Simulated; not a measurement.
**Collinear magnetic orders of EuMn2P2**

A self-consistent run ends on one state, which hangs on the start. Several orders of EuMn2P2 are therefore started and their energies compared.

Calculated with an electronic-structure code; PBE with U = 6 eV on Eu f; plane-wave spin-polarised DFT, collinear, PAW, self-consistent single point; PAW set soft_1.

Most raw output is cut from this account.

In doubt: couplings from runs with rigid moments are approximate, which bears on exchange couplings and what follows from them.

### 1. Starting point

Symmetry: P-3m1, No. 164, trigonal system. The conventional cell has a = 3.910 Å, b = 3.910 Å, c = 6.914 Å, α = 90.00°, β = 90.00°, γ = 120.00°. Nearest to Eu lie 6 P at 2.97 Å. Nearest to Mn lie 4 P at 2.34 to 2.37 Å. Nearest to P lie 4 Mn at 2.34 to 2.37 Å and 3 Eu at 2.97 Å. Farther neighbours are not listed.

### 2. Order 1, typed as ferro +++

The first start has every moment pointing the same way.

The input, input.yaml:

```yaml
crystal:
  lattice:
    - [3.909850856, 0.0, 0.0]
    - [-1.954925428, 3.3860301663, 0.0]
    - [0.0, 0.0, 6.91392092]
  atoms:
    - { symbol: Eu, position: [0.0, 0.0, 0.0], spin: 7.0 }
    - { symbol: Mn, position: [0.66666667, 0.33333333, 0.61677629], spin: 3.5 }
    - { symbol: Mn, position: [0.33333333, 0.66666667, 0.38322371], spin: 3.5 }
    - { symbol: P, position: [0.66666667, 0.33333333, 0.2785192] }
    - { symbol: P, position: [0.33333333, 0.66666667, 0.7214808] }
magnetization:
  spin_polarized: true
kpoints:
  mp_grid: { grid: [10, 10, 6] }
hamiltonian:
  xc: pbe
  hubbard:
    sites: [{ species: Eu, l: f, u_eff: 6.0 }]
    projectors: ortho-atomic
  pseudopotentials: { kind: paw, paw: { folder: soft_1 } }
scf:
  occupations: { method: fermi_dirac, width: 0.05 }
  lower_state_search: "off"
checkpoint:
  write: ground.run
  compress: false
  write_wavefunctions: false
  write_every: 100000
```

On the command line:

```bash
dft run input.yaml --threads 4 --pin off --max-ram 8192MiB --backend cpu --events-out ev --progress --plain --runs-dir out
```

Run time: 22 s. Hardware: 4 threads of Arm Neoverse V1, shared host; peak memory 0.76 GiB; 76 s of CPU time.

Site moment by atom:

```
atom  site moment (μB)
 Eu1              6.82
 Mn2              2.23
 Mn3              2.23
  P4             -0.12
  P5             -0.12
```

The run ends ferromagnetic, with moments up to 6.82 μB.

### 3. Start 2: antiferro q=(0,1/2,0) +−+−+−

Wavevectors q are in fractions of the reciprocal vectors of the first cell as typed.

Opposed moments come next; the k mesh has the same density, so that energies compare.

This order needs a doubled cell of 10 atoms.

input.yaml, the sections that differ from step 2:

```yaml
crystal:
  lattice:
    - [3.909850856, 0.0, 0.0]
    - [-3.909850856, 6.7720603326, 0.0]
    - [0.0, 0.0, 6.91392092]
  atoms:
    - { symbol: Eu, position: [0.0, 0.0, 0.0], spin: 7.0 }
    - { symbol: Eu, position: [0.0, 0.5, 0.0], spin: -7.0 }
    - { symbol: Mn, position: [0.66666667, 0.166666665, 0.61677629], spin: 3.5 }
    - { symbol: Mn, position: [0.66666667, 0.666666665, 0.61677629], spin: -3.5 }
    - { symbol: Mn, position: [0.33333333, 0.333333335, 0.38322371], spin: 3.5 }
    - { symbol: Mn, position: [0.33333333, 0.833333335, 0.38322371], spin: -3.5 }
    - { symbol: P, position: [0.66666667, 0.166666665, 0.2785192] }
    - { symbol: P, position: [0.66666667, 0.666666665, 0.2785192] }
    - { symbol: P, position: [0.33333333, 0.333333335, 0.7214808] }
    - { symbol: P, position: [0.33333333, 0.833333335, 0.7214808] }
kpoints:
  mp_grid: { grid: [10, 5, 6] }
# magnetization, hamiltonian, scf, checkpoint: as in step 2
```

Run time: 86 s. Hardware: 4 threads; peak memory 2.3 GiB; 5.5 min of CPU time.

Site moment by atom:

```
atom  site moment (μB)
 Eu1              6.82
 Eu2             -6.82
 Mn3              2.55
 Mn4             -2.55
 Mn5              2.55
 Mn6             -2.55
  P7             -0.04
  P8              0.04
  P9             -0.03
 P10              0.03
```

The run ends antiferromagnetic, with moments up to 6.82 μB, 5.81 meV an atom above the first run in free energy.

### 4. Run 3 (antiferro q=(0,0,1/2) +−+−+−)

A self-consistent run from these starting moments shows which magnetic state they lead to.

The cell is doubled to 10 atoms to hold this order.

This run holds the same structure in another cell (b 7.820 → 3.910 Å, c 6.914 → 13.828 Å).

input.yaml, the sections that differ from step 3:

```yaml
crystal:
  lattice:
    - [3.909850856, 0.0, 0.0]
    - [-1.954925428, 3.3860301663, 0.0]
    - [0.0, 0.0, 13.82784184]
  atoms:
    - { symbol: Eu, position: [0.0, 0.0, 0.0], spin: 7.0 }
    - { symbol: Eu, position: [0.0, 0.0, 0.5], spin: -7.0 }
    - { symbol: Mn, position: [0.66666667, 0.33333333, 0.308388145], spin: 3.5 }
    - { symbol: Mn, position: [0.66666667, 0.33333333, 0.808388145], spin: -3.5 }
    - { symbol: Mn, position: [0.33333333, 0.66666667, 0.191611855], spin: 3.5 }
    - { symbol: Mn, position: [0.33333333, 0.66666667, 0.691611855], spin: -3.5 }
    - { symbol: P, position: [0.66666667, 0.33333333, 0.1392596] }
    - { symbol: P, position: [0.66666667, 0.33333333, 0.6392596] }
    - { symbol: P, position: [0.33333333, 0.66666667, 0.3607404] }
    - { symbol: P, position: [0.33333333, 0.66666667, 0.8607404] }
kpoints:
  mp_grid: { grid: [10, 10, 3] }
# magnetization, hamiltonian, scf, checkpoint: as in step 3
```

Run time: 42 s. Hardware: 4 threads; peak memory 1.2 GiB.

Site moment by atom:

```
atom  site moment (μB)
 Eu1              6.82
 Eu2             -6.82
 Mn3              2.36
 Mn4             -2.36
 Mn5              2.23
 Mn6             -2.23
  P7             -0.12
  P8              0.12
  P9             -0.07
 P10              0.07
```

The run ends antiferromagnetic, with moments up to 6.82 μB, 5.91 meV an atom below the first run in free energy.

### 5. Run 4 (antiferro q=(0,0,1/2) +−+−−+)

The cell is doubled to 10 atoms to hold this order.

input.yaml, as its differences from that of step 4:

```diff
@@ -10,4 +10,4 @@
     - { symbol: Mn, position: [0.66666667, 0.33333333, 0.808388145], spin: -3.5 }
-    - { symbol: Mn, position: [0.33333333, 0.66666667, 0.191611855], spin: 3.5 }
-    - { symbol: Mn, position: [0.33333333, 0.66666667, 0.691611855], spin: -3.5 }
+    - { symbol: Mn, position: [0.33333333, 0.66666667, 0.191611855], spin: -3.5 }
+    - { symbol: Mn, position: [0.33333333, 0.66666667, 0.691611855], spin: 3.5 }
     - { symbol: P, position: [0.66666667, 0.33333333, 0.1392596] }
```

Run time: 19 s. Hardware: 4 threads; peak memory 1.3 GiB.

The run ends antiferromagnetic, with moments up to 6.83 μB, 42.7 meV an atom below the first run in free energy.

### 6. Start 5: antiferro q=(0,1/2,0) +−+−−+

The cell is doubled to 10 atoms to hold this order.

input.yaml, the sections that differ from step 5:

```yaml
crystal:
  lattice:
    - [3.909850856, 0.0, 0.0]
    - [-3.909850856, 6.7720603326, 0.0]
    - [0.0, 0.0, 6.91392092]
  atoms:
    - { symbol: Eu, position: [0.0, 0.0, 0.0], spin: 7.0 }
    - { symbol: Eu, position: [0.0, 0.5, 0.0], spin: -7.0 }
    - { symbol: Mn, position: [0.66666667, 0.166666665, 0.61677629], spin: 3.5 }
    - { symbol: Mn, position: [0.66666667, 0.666666665, 0.61677629], spin: -3.5 }
    - { symbol: Mn, position: [0.33333333, 0.333333335, 0.38322371], spin: -3.5 }
    - { symbol: Mn, position: [0.33333333, 0.833333335, 0.38322371], spin: 3.5 }
    - { symbol: P, position: [0.66666667, 0.166666665, 0.2785192] }
    - { symbol: P, position: [0.66666667, 0.666666665, 0.2785192] }
    - { symbol: P, position: [0.33333333, 0.333333335, 0.7214808] }
    - { symbol: P, position: [0.33333333, 0.833333335, 0.7214808] }
kpoints:
  mp_grid: { grid: [10, 5, 6] }
# magnetization, hamiltonian, scf, checkpoint: as in step 5
```

Wall time 57 s (4 threads); peak memory 2.4 GiB; 3.6 min of CPU time.

The run ends antiferromagnetic, with moments up to 6.82 μB, 6.64 meV an atom below the first run in free energy.

### 7. The states side by side

Lowest of the starts tried; no proof of the ground state. Ranking, by row:

```
                 typed order        final state  order kept  energy over the lowest (meV an atom)  energy (meV a magnetic atom)  largest moment (μB)  net moment (μB a cell)  atoms
antiferro q=(0,0,1/2) +-+--+  antiferromagnetic         yes                                     0                             0                6.833                       0     10
antiferro q=(0,1/2,0) +-+--+  antiferromagnetic         yes                                 36.05                         60.08                6.818                       0     10
antiferro q=(0,0,1/2) +-+-+-  antiferromagnetic         yes                                 36.77                         61.29                6.819                       0     10
                   ferro +++      ferromagnetic         yes                                 42.69                         71.14                 6.82                   11.68      5
antiferro q=(0,1/2,0) +-+-+-  antiferromagnetic         yes                                 48.49                         80.82                6.818                       0     10
```

### 8. Check by the couplings

Couplings from a run on the lowest state (rigid moments), the nearest shells, then any above a tenth of the largest J:

```
 pair  distance (Å)  mean J (meV)  range within the shell (meV)
Mn–Mn          2.78         -40.2                             0
Eu–Mn          3.48         -1.93                             0
Eu–Eu          3.91         0.945                             0
Mn–Mn          3.91         -6.88                             0
Mn–Mn          4.79        -0.154                             0
Eu–Mn          4.82          1.40                             0
Eu–Mn          5.23          1.14                             0
Mn–Mn          5.76         0.197                             0
```

With E = −Σ J e·e over ordered pairs, summed pair by pair out to 7.82 Å, the orders cost (meV a magnetic atom):

```
                 typed order  self-consistent  from the couplings
antiferro q=(0,0,1/2) +-+--+              0.0                 0.0
antiferro q=(0,1/2,0) +-+--+             60.1                23.7
antiferro q=(0,0,1/2) +-+-+-             61.3               180.3
                   ferro +++             71.1               179.9
antiferro q=(0,1/2,0) +-+-+-             80.8                71.5
```

### 9. Outcome

```yaml
lowest_state_found: antiferromagnetic (typed antiferro q=(0,0,1/2) +−+−−+)
largest_site_moment_in_that_state: 6.83 μB
net_moment_a_cell_in_that_state: 0 μB
next_state: antiferromagnetic, 60.1 meV a magnetic atom higher
```

What this shows: Of the runs that finished, the antiferromagnetic state from the start «antiferro q=(0,0,1/2) +−+−−+» lies lowest, with moments up to 6.83 μB, 60 meV a magnetic atom below the next, another antiferromagnetic state. The couplings rank the orders otherwise than the self-consistent runs; why was not tested.

Caveats: Only free energies at a smearing of 0.05 eV are compared; with states at the Fermi level the differences shift at zero width. Only 5 distinct end states were reached, which is no proof of the ground state: further patterns and wavevectors are not in the ranking. The cell is a computed entry of a database, at its computed volume; whether it is the phase that this substance takes at low temperature was not checked, so the results belong to this structure alone. The program's own search for lower states was off in the run that this rests on. The 4f shell is half filled, so it carries no orbital moment to first order.

[Logs and program files are shortened in this print: banners, set-up blocks, solver, clock and traceback lines can be left out without a mark of their own.]

[Logs are printed without paths, hosts, clocks, repeated set-up lines and the standing remarks that a program may print on its own settings, such as how far it seeks lower states.]

[Hosts, paths, dates, database ids (printed as entryN), source tags and the programs' standing remarks are cut or masked in the printed files.]

[Where a cell is said to come from a database of computed structures, the database is the Materials Project.]
